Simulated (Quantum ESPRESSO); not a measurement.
**Germanium (Fd-3m): converging a phonon run**

Wanted: convergence of the phonon frequencies of Germanium (Fd-3m).

Calculated with Quantum ESPRESSO 7.5; DFT LDA, scalar-relativistic, plane waves, PseudoDojo norm-conserving pseudopotentials.

## 1. The structure

It takes space group Fd-3m (No. 227, cubic). The conventional cell has a = 5.658 Å, b = 5.658 Å, c = 5.658 Å, α = 90.00°, β = 90.00°, γ = 90.00°. Ge has 4 Ge at 2.45 Å nearest.

## 2. A first look

Before anything dear is run, a loose run with smearing shows whether this is a metal and how far the cell is from rest.

probe.in

```
 &control
    calculation='scf',
    prefix='x',
    outdir='./tmp',
    pseudo_dir='./pseudo',
    tprnfor=.true.,
    tstress=.true.,
    verbosity='high',
 /
 &system
    ibrav=0,
    nat=2,
    ntyp=1,
    ecutwfc=86.0,
    occupations='smearing',
    smearing='gaussian',
    degauss=0.01,
 /
 &electrons
    conv_thr=1.0d-07,
    mixing_beta=0.7,
    electron_maxstep=100,
 /
ATOMIC_SPECIES
 Ge     72.6300  Ge.upf
CELL_PARAMETERS angstrom
    -2.828910000    0.000000000    2.828910000
     0.000000000    2.828910000    2.828910000
    -2.828910000    2.828910000    0.000000000
ATOMIC_POSITIONS crystal
 Ge     0.500000000   0.500000000   0.500000000
 Ge     0.250000000   0.250000000   0.250000000
K_POINTS automatic
 6 6 6 0 0 0
```

Command:

```console
$ OMP_NUM_THREADS=1 mpirun -n 4 pw.x -nk 4 -in probe.in > probe.out
```

The program printed:

```text
[banners, grids, parts of the stress and lines that vanish by symmetry left out]
Program PWSCF v.7.5
     Message from routine setup:
     using ibrav=0 with symmetry is DISCOURAGED, use correct ibrav instead
[...]
kinetic-energy cutoff     =      86.0000  Ry
     charge density cutoff     =     344.0000  Ry
     scf convergence threshold =      1.0E-07
[...]
Exchange-correlation= SLA  PW   NOGX NOGC
                           (   1   4   0   0   0   0   0)
[...]
48 Sym. Ops., with inversion, found (24 have fractional translation)
[...]
(     0          1          0      )
                  (     0          0          1      )
[...]
(  0.0000000  1.0000000  0.0000000 )
                  ( -0.0000000 -0.0000000  1.0000000 )
[...]
(     1          0         -1      )
[...]
(     0          1         -1      )       (  0.2500000 )
                  (     0          1          0      )       (  0.2500000 )
[...]
( -1.0000000  0.0000000  0.0000000 )       (  0.3535534 )
                  (  0.0000000  1.0000000 -0.0000000 )       (  0.3535534 )
[...]
number of k points=    16  Gaussian smearing, width (Ry)=  0.0100
[...]
End of self-consistent calculation
[...]
the Fermi energy is     9.2129 ev
!    total energy              =    -356.93707628 Ry
[...]
convergence has been achieved in   5 iterations
[...]
atom    1 type  1   force =    -0.00000000   -0.00000000    0.00000000
     atom    2 type  1   force =     0.00000000    0.00000000    0.00000000
[...]
Total force =     0.000000     Total SCF correction =     0.000000
[...]
total   stress  (Ry/bohr**3)                   (kbar)     P=      -12.17
[...]
XML data file, charge density, pseudopotentials, collected wavefunctions

   JOB DONE.
```

It took 4.5 s on 4 MPI ranks of Arm Neoverse V1, shared host; 18 s of CPU time.

This step gave:

```yaml
volume_per_atom: 22.64 Å³
pressure: -1.217 GPa
gap_on_the_k_mesh: 0 eV
```

No gap opens on this mesh, so smearing is kept; the start stands at -1.2 GPa.

## 3. Relaxing the cell and atoms

The relaxation runs at a cutoff a fifth above that of the response, since stress converges more slowly with the basis than frequencies do. Forces and stress are brought to rest with tight thresholds.

relax.in

```
 &control
    calculation='vc-relax',
    prefix='x',
    outdir='./tmp',
    pseudo_dir='./pseudo',
    tprnfor=.true.,
    tstress=.true.,
    forc_conv_thr=2.0d-05,
    etot_conv_thr=1.0d-07,
    nstep=40,
 /
 &system
    ibrav=0,
    nat=2,
    ntyp=1,
    ecutwfc=103,
    occupations='smearing',
    smearing='mv',
    degauss=0.02,
 /
 &electrons
    conv_thr=1.0d-11,
    mixing_beta=0.7,
    electron_maxstep=100,
 /
 &ions
 /
 &cell
    press_conv_thr=0.2,
 /
ATOMIC_SPECIES
 Ge     72.6300  Ge.upf
CELL_PARAMETERS angstrom
    -2.828910000    0.000000000    2.828910000
     0.000000000    2.828910000    2.828910000
    -2.828910000    2.828910000    0.000000000
ATOMIC_POSITIONS crystal
 Ge     0.500000000   0.500000000   0.500000000
 Ge     0.250000000   0.250000000   0.250000000
K_POINTS automatic
 12 12 12 0 0 0
```

Command:

```console
$ OMP_NUM_THREADS=1 mpirun -n 4 pw.x -nk 4 -in relax.in > relax.out
```

The program printed:

```text
[banners, grids, parts of the stress and lines that vanish by symmetry left out]
[banner, memory and clock lines left out]
Program PWSCF v.7.5

[...]
kinetic-energy cutoff     =     103.0000  Ry
     charge density cutoff     =     412.0000  Ry
     scf convergence threshold =      1.0E-11
[...]
energy convergence thresh.=      1.0E-07
     force convergence thresh. =      2.0E-05
     press convergence thresh. =      2.0E-01
     Exchange-correlation= SLA  PW   NOGX NOGC
                           (   1   4   0   0   0   0   0)
[...]
48 Sym. Ops., with inversion, found (24 have fractional translation)
[...]
number of k points=    72  Marzari-Vanderbilt smearing, width (Ry)=  0.0200
[...]
End of self-consistent calculation
[...]
the Fermi energy is     9.2193 ev
!    total energy              =    -356.94038231 Ry
[...]
convergence has been achieved in   7 iterations
[...]
atom    1 type  1   force =    -0.00000000   -0.00000000   -0.00000000
     atom    2 type  1   force =     0.00000000    0.00000000    0.00000000
     Total force =     0.000000     Total SCF correction =     0.000000
[...]
total   stress  (Ry/bohr**3)                   (kbar)     P=      -13.60
[...]
number of bfgs steps    =   0
[...]
CELL_PARAMETERS (angstrom)
[...]
ATOMIC_POSITIONS (crystal)
Ge               0.5000000000        0.5000000000        0.5000000000
Ge               0.2500000000        0.2500000000        0.2500000000
[...]
New effective cutoffs (rho, wfc):  413.57  103.48
[...]
End of self-consistent calculation
[...]
the Fermi energy is     9.3258 ev
!    total energy              =    -356.94054513 Ry
[...]
convergence has been achieved in   6 iterations
[...]
atom    1 type  1   force =    -0.00000000    0.00000000   -0.00000000
     atom    2 type  1   force =     0.00000000   -0.00000000    0.00000000
     Total force =     0.000000     Total SCF correction =     0.000000
[...]
total   stress  (Ry/bohr**3)                   (kbar)     P=       -9.04
[...]
number of bfgs steps    =   1
[...]
CELL_PARAMETERS (angstrom)
[...]
ATOMIC_POSITIONS (crystal)
Ge               0.5000000000        0.5000000000        0.5000000000
Ge               0.2500000000        0.2500000000        0.2500000000
[...]
New effective cutoffs (rho, wfc):  416.46  104.20
[...]
End of self-consistent calculation
[...]
the Fermi energy is     9.4876 ev
!    total energy              =    -356.94066274 Ry
[...]
convergence has been achieved in   8 iterations
[...]
atom    1 type  1   force =    -0.00000000    0.00000000   -0.00000000
     atom    2 type  1   force =    -0.00000000    0.00000000    0.00000000
     Total force =     0.000000     Total SCF correction =     0.000000
[...]
total   stress  (Ry/bohr**3)                   (kbar)     P=       -1.87
[...]
number of bfgs steps    =   2
[...]
CELL_PARAMETERS (angstrom)
[...]
ATOMIC_POSITIONS (crystal)
[...]
New effective cutoffs (rho, wfc):  417.21  104.39
[...]
End of self-consistent calculation
[...]
the Fermi energy is     9.5297 ev
!    total energy              =    -356.94066778 Ry
[...]
convergence has been achieved in   6 iterations
[...]
atom    1 type  1   force =     0.00000000    0.00000000    0.00000000
     atom    2 type  1   force =     0.00000000    0.00000000    0.00000000
     Total force =     0.000000     Total SCF correction =     0.000000
[...]
total   stress  (Ry/bohr**3)                   (kbar)     P=        0.04
[...]
number of bfgs steps    =   3
[...]
small trust_radius: resetting bfgs history
[...]
CELL_PARAMETERS (angstrom)
[...]
ATOMIC_POSITIONS (crystal)
[...]
New effective cutoffs (rho, wfc):  417.20  104.39
[...]
End of self-consistent calculation
[...]
the Fermi energy is     9.5293 ev
!    total energy              =    -356.94066778 Ry
[...]
convergence has been achieved in   3 iterations
[...]
atom    1 type  1   force =     0.00000000    0.00000000    0.00000000
     atom    2 type  1   force =    -0.00000000   -0.00000000   -0.00000000
     Total force =     0.000000     Total SCF correction =     0.000000
[...]
total   stress  (Ry/bohr**3)                   (kbar)     P=        0.03
[...]
bfgs converged in   5 scf cycles and   4 bfgs steps
[...]
End of BFGS Geometry Optimization
     Final enthalpy           =    -356.9406677833 Ry
     File ./tmp/x.bfgs deleted, as requested
[...]
CELL_PARAMETERS (angstrom)
[...]
ATOMIC_POSITIONS (crystal)
Ge               0.5000000000        0.5000000000        0.5000000000
Ge               0.2500000000        0.2500000000        0.2500000000
[...]
Final scf calculation at the relaxed structure.
[...]
kinetic-energy cutoff     =     103.0000  Ry
     charge density cutoff     =     412.0000  Ry
     scf convergence threshold =      1.0E-13
[...]
press convergence thresh. =      2.0E-01
     Exchange-correlation= SLA  PW   NOGX NOGC
                           (   1   4   0   0   0   0   0)
[...]
48 Sym. Ops., with inversion, found (24 have fractional translation)
[...]
number of k points=    72  Marzari-Vanderbilt smearing, width (Ry)=  0.0200
[...]
End of self-consistent calculation
[...]
the Fermi energy is     9.5293 ev
!    total energy              =    -356.94066687 Ry
[...]
convergence has been achieved in  10 iterations
[...]
atom    1 type  1   force =    -0.00000000   -0.00000000   -0.00000000
     atom    2 type  1   force =     0.00000000    0.00000000    0.00000000
     Total force =     0.000000     Total SCF correction =     0.000000
[...]
total   stress  (Ry/bohr**3)                   (kbar)     P=        0.03
[...]
XML data file, charge density, pseudopotentials, collected wavefunctions
```

Elapsed: 3.2 min, on 4 MPI ranks; 13 min of CPU time.

Relaxation path:

| step | energy less that of the first step (eV) | largest force (eV/Å) | pressure (GPa) | volume (Å³) |
| --- | --- | --- | --- | --- |
| 1 | 0.0000 | 0.0000 | -1.36 | 45.28 |
| 2 | -0.0022 | 0.0000 | -0.90 | 44.96 |
| 3 | -0.0038 | 0.0000 | -0.19 | 44.50 |
| 4 | -0.0039 | 0.0000 | 0.00 | 44.38 |
| 5 | -0.0039 | 0.0000 | 0.00 | 44.38 |
| 6 | -0.0039 | 0.0000 | 0.00 | 44.38 |

| conventional cell, symmetrised | before | after | change |
| --- | --- | --- | --- |
| a (Å) | 5.658 | 5.620 | -0.7 % |
| b (Å) | 5.658 | 5.620 | -0.7 % |
| c (Å) | 5.658 | 5.620 | -0.7 % |
| volume (Å³/atom) | 22.64 | 22.19 | -2.0 % |

Final coordinates:

```xyz
2
Lattice="-2.8101 0.0000 2.8101 0.0000 2.8101 2.8101 -2.8101 2.8101 0.0000" Properties=species:S:1:pos:R:3 pbc="T T T"
Ge   -2.8101    2.8101    2.8101
Ge   -1.4050    1.4050    1.4050
```

The last row of the table of steps is pw.x's closing run on a basis chosen anew for the final cell, so its energy can jump.

Numbers from this step:

- volume per atom: 22.19 Å³
- pressure: 0.003000 GPa

The volume changes by -2.0 % from the cell with which this run began.

## 4. Self-consistent run for the response

Perturbation theory inherits every error of the wavefunctions, so the threshold is set near the limit of the arithmetic. Smearing stays on, as the first look found no gap above 0.3 eV.

scf.in

```
 &control
    calculation='scf',
    prefix='x',
    outdir='./tmp',
    pseudo_dir='./pseudo',
    tprnfor=.true.,
    tstress=.true.,
 /
 &system
    ibrav=0,
    nat=2,
    ntyp=1,
    ecutwfc=86.0,
    occupations='smearing',
    smearing='mv',
    degauss=0.02,
 /
 &electrons
    conv_thr=1.0d-12,
    mixing_beta=0.7,
    electron_maxstep=100,
 /
ATOMIC_SPECIES
 Ge     72.6300  Ge.upf
CELL_PARAMETERS angstrom
    -2.810055236    0.000000000    2.810055236
     0.000000000    2.810055236    2.810055236
    -2.810055236    2.810055236    0.000000000
ATOMIC_POSITIONS crystal
 Ge     0.500000000   0.500000000   0.500000000
 Ge     0.250000000   0.250000000   0.250000000
K_POINTS automatic
 10 10 10 0 0 0
```

Command:

```console
$ OMP_NUM_THREADS=1 mpirun -n 4 pw.x -nk 4 -in scf.in > scf.out
```

The program printed:

```text
[banners, grids, parts of the stress and lines that vanish by symmetry left out]
[banner, memory and clock lines left out]
Program PWSCF v.7.5

[...]
kinetic-energy cutoff     =      86.0000  Ry
     charge density cutoff     =     344.0000  Ry
     scf convergence threshold =      1.0E-12
[...]
Exchange-correlation= SLA  PW   NOGX NOGC
                           (   1   4   0   0   0   0   0)
[...]
48 Sym. Ops., with inversion, found (24 have fractional translation)
[...]
number of k points=    47  Marzari-Vanderbilt smearing, width (Ry)=  0.0200
[...]
End of self-consistent calculation
[...]
the Fermi energy is     9.5155 ev
!    total energy              =    -356.94045348 Ry
[...]
convergence has been achieved in   9 iterations
[...]
atom    1 type  1   force =     0.00000000    0.00000000    0.00000000
     atom    2 type  1   force =    -0.00000000   -0.00000000   -0.00000000
     Total force =     0.000000     Total SCF correction =     0.000000
[...]
total   stress  (Ry/bohr**3)                   (kbar)     P=       -0.13
[...]
XML data file, charge density, pseudopotentials, collected wavefunctions
```

Wall time 18 s (4 MPI ranks); 71 s of CPU time.

This step gave:

```yaml
pressure: -0.01300 GPa
```

The cell stands at -0.013 GPa, close enough for phonons.

## 5. Zone-centre response

At q = 0 one unit cell holds all displacements; symmetry groups them into irreducible representations that are solved one by one. With smeared occupations no response to a homogeneous field can be asked.

ph.in

```
phonons
 &inputph
    prefix='x',
    outdir='./tmp',
    fildyn='g.dyn',
    tr2_ph=1.0d-18,
    alpha_mix(1)=0.4,
    nmix_ph=8,
 /
0.000000000000 0.000000000000 0.000000000000
```

Command:

```console
$ OMP_NUM_THREADS=1 mpirun -n 4 ph.x -nk 4 -in ph.in > ph.out
```

The program printed:

```text
[banners, grids, parts of the stress and lines that vanish by symmetry left out]
[banner, memory and clock lines left out]
Program PHONON v.7.5

     ./tmp/x.save/

     IMPORTANT: XC functional enforced from input :
     Exchange-correlation= PW
                           (   1   4   0   0   0   0   0)
     Any further DFT definition will be discarded
     Please, verify this is what you really want

     G-vector sticks info

     Reading collected, re-writing distributed wavefunctions in ./tmp/

     Number and degeneracy of irreps per q-point
       N         xq(1)         xq(2)         xq(3)   N irreps
       1   0.000000000   0.000000000   0.000000000       2
        3   3

     Calculation of q =    0.0000000   0.0000000   0.0000000

     phonons

     bravais-lattice index     =            0
     lattice parameter (alat)  =       7.5098  a.u.
     unit-cell volume          =     299.4823 (a.u.)^3
     number of atoms/cell      =            2
     number of atomic types    =            1
     kinetic-energy cut-off    =      86.0000  Ry
     charge density cut-off    =     344.0000  Ry
     convergence threshold     =      1.0E-18
     beta                      =       0.4000
     number of iterations used =            8
     Exchange-correlation= PW
                           (   1   4   0   0   0   0   0)

     celldm(1)=    7.50981  celldm(2)=    0.00000  celldm(3)=    0.00000
     celldm(4)=    0.00000  celldm(5)=    0.00000  celldm(6)=    0.00000

     crystal axes: (cart. coord. in units of alat)
               a(1) = ( -0.7071  0.0000  0.7071 )
               a(2) = (  0.0000  0.7071  0.7071 )
               a(3) = ( -0.7071  0.7071  0.0000 )

     reciprocal axes: (cart. coord. in units 2 pi/alat)
               b(1) = ( -0.7071 -0.7071  0.7071 )
               b(2) = (  0.7071  0.7071  0.7071 )
               b(3) = ( -0.7071  0.7071 -0.7071 )

     Atoms inside the unit cell:

     Cartesian axes

     site n.  atom      mass           positions (alat units)
        1  Ge     72.6300   tau(    1) = (   -0.70711    0.70711    0.70711  )
        2  Ge     72.6300   tau(    2) = (   -0.35355    0.35355    0.35355  )

     Computing dynamical matrix for
                    q = (   0.0000000   0.0000000   0.0000000 )

     49 Sym.Ops. (with q -> -q+G )

     G cutoff =  491.4238  (  32311 G-vectors)     FFT grid: ( 48, 48, 48)

     number of k points=    47  Marzari-Vanderbilt smearing, width (Ry)=  0.0200
                       cart. coord. in units 2pi/alat
        k(    1) = (   0.0000000   0.0000000   0.0000000), wk =   0.0020000
        k(    2) = (  -0.0707107   0.0707107  -0.0707107), wk =   0.0160000
        k(    3) = (  -0.1414214   0.1414214  -0.1414214), wk =   0.0160000
        [... further k-points left out ...]

     PseudoPot. # 1 for Ge read from file:
     ./pseudo/Ge.upf
     Pseudo is Norm-conserving + core correction, Zval = 14.0
     Using radial grid of 1524 points,  6 beta functions with:
                l(1) =   0
                l(2) =   0
                l(3) =   1
                l(4) =   1
                l(5) =   2
                l(6) =   2

     Mode symmetry, O_h (m-3m)  point group:

     Atomic displacements:
     There are    2 irreducible representations

     Representation     1      3 modes -  To be done

     Representation     2      3 modes -  To be done

     Alpha used in Ewald sum =   2.8000

     Representation #   1 modes #   1   2   3

     Self-consistent Calculation
      iter #   1   av.it.:  10.8
      thresh= 1.000E-02 alpha_mix =  0.400 |ddv_scf|^2 =  3.416E-06
      iter #   2   av.it.:  16.2
      thresh= 1.848E-04 alpha_mix =  0.400 |ddv_scf|^2 =  6.659E-08
      iter #   3   av.it.:  16.4
      thresh= 2.581E-05 alpha_mix =  0.400 |ddv_scf|^2 =  1.788E-09
      iter #   4   av.it.:  15.6
      thresh= 4.228E-06 alpha_mix =  0.400 |ddv_scf|^2 =  2.404E-11
      iter #   5   av.it.:  15.5
      thresh= 4.903E-07 alpha_mix =  0.400 |ddv_scf|^2 =  2.131E-12
      iter #   6   av.it.:  16.1
      thresh= 1.460E-07 alpha_mix =  0.400 |ddv_scf|^2 =  3.228E-14
      iter #   7   av.it.:  16.7
      thresh= 1.797E-08 alpha_mix =  0.400 |ddv_scf|^2 =  6.345E-16
      iter #   8   av.it.:  16.0
      thresh= 2.519E-09 alpha_mix =  0.400 |ddv_scf|^2 =  5.560E-17
      iter #   9   av.it.:  16.2
      thresh= 7.457E-10 alpha_mix =  0.400 |ddv_scf|^2 =  6.573E-19

     End of self-consistent calculation

     Convergence has been achieved

     Representation #   2 modes #   4   5   6

     Self-consistent Calculation
      iter #   1   av.it.:  10.7
      thresh= 1.000E-02 alpha_mix =  0.400 |ddv_scf|^2 =  2.538E-06
      iter #   2   av.it.:  16.2
      thresh= 1.593E-04 alpha_mix =  0.400 |ddv_scf|^2 =  4.950E-08
      iter #   3   av.it.:  16.3
      thresh= 2.225E-05 alpha_mix =  0.400 |ddv_scf|^2 =  2.269E-09
      iter #   4   av.it.:  15.9
      thresh= 4.763E-06 alpha_mix =  0.400 |ddv_scf|^2 =  6.444E-12
      iter #   5   av.it.:  15.7
      thresh= 2.539E-07 alpha_mix =  0.400 |ddv_scf|^2 =  1.249E-12
      iter #   6   av.it.:  16.8
      thresh= 1.118E-07 alpha_mix =  0.400 |ddv_scf|^2 =  1.248E-14
      iter #   7   av.it.:  17.0
      thresh= 1.117E-08 alpha_mix =  0.400 |ddv_scf|^2 =  2.665E-16
      iter #   8   av.it.:  16.7
      thresh= 1.632E-09 alpha_mix =  0.400 |ddv_scf|^2 =  2.383E-17
      iter #   9   av.it.:  16.4
      thresh= 4.881E-10 alpha_mix =  0.400 |ddv_scf|^2 =  5.193E-19

     End of self-consistent calculation

     Convergence has been achieved

     Number of q in the star =    1
     List of q in the star:
          1   0.000000000   0.000000000   0.000000000

     Diagonalizing the dynamical matrix

     q = (    0.000000000   0.000000000   0.000000000 )

 **************************************************************************
     freq (    1) =       0.088866 [THz] =       2.964253 [cm-1]
     freq (    2) =       0.088866 [THz] =       2.964253 [cm-1]
     freq (    3) =       0.088866 [THz] =       2.964253 [cm-1]
     freq (    4) =       8.496104 [THz] =     283.399539 [cm-1]
     freq (    5) =       8.496104 [THz] =     283.399539 [cm-1]
     freq (    6) =       8.496104 [THz] =     283.399539 [cm-1]
 **************************************************************************

     Mode symmetry, O_h (m-3m)  point group:

     freq (   1-   3) =          3.0  [cm-1]   --> T_1u G_15  G_4- I
     freq (   4-   6) =        283.4  [cm-1]   --> T_2g G_25' G_5+ R
```

Run time: 6.1 min. Hardware: 4 MPI ranks; 24 min of CPU time.

Numbers from this step:

```yaml
largest_acoustic_frequency_at_the_zone_centre_before_the_sum_rule: 2.96 cm⁻¹
highest_optical_zone_centre_mode_no_lo_to_term: 283.4 cm⁻¹
lowest_optical_zone_centre_mode: 283.4 cm⁻¹
```

The acoustic modes at Γ come out as far as 3.0 cm⁻¹ from zero, where they should vanish, a small numerical error.

(Part 1 of 3 ends here.)

[Host names and launcher messages were left out of these logs when they were recorded.]

[Logs are printed without paths, hosts, clocks, repeated set-up lines and the standing remarks that a program may print on its own settings, such as how far it seeks lower states.]

[Hosts, paths, dates, database ids (printed as entryN), source tags and the programs' standing remarks are cut or masked in the printed files.]
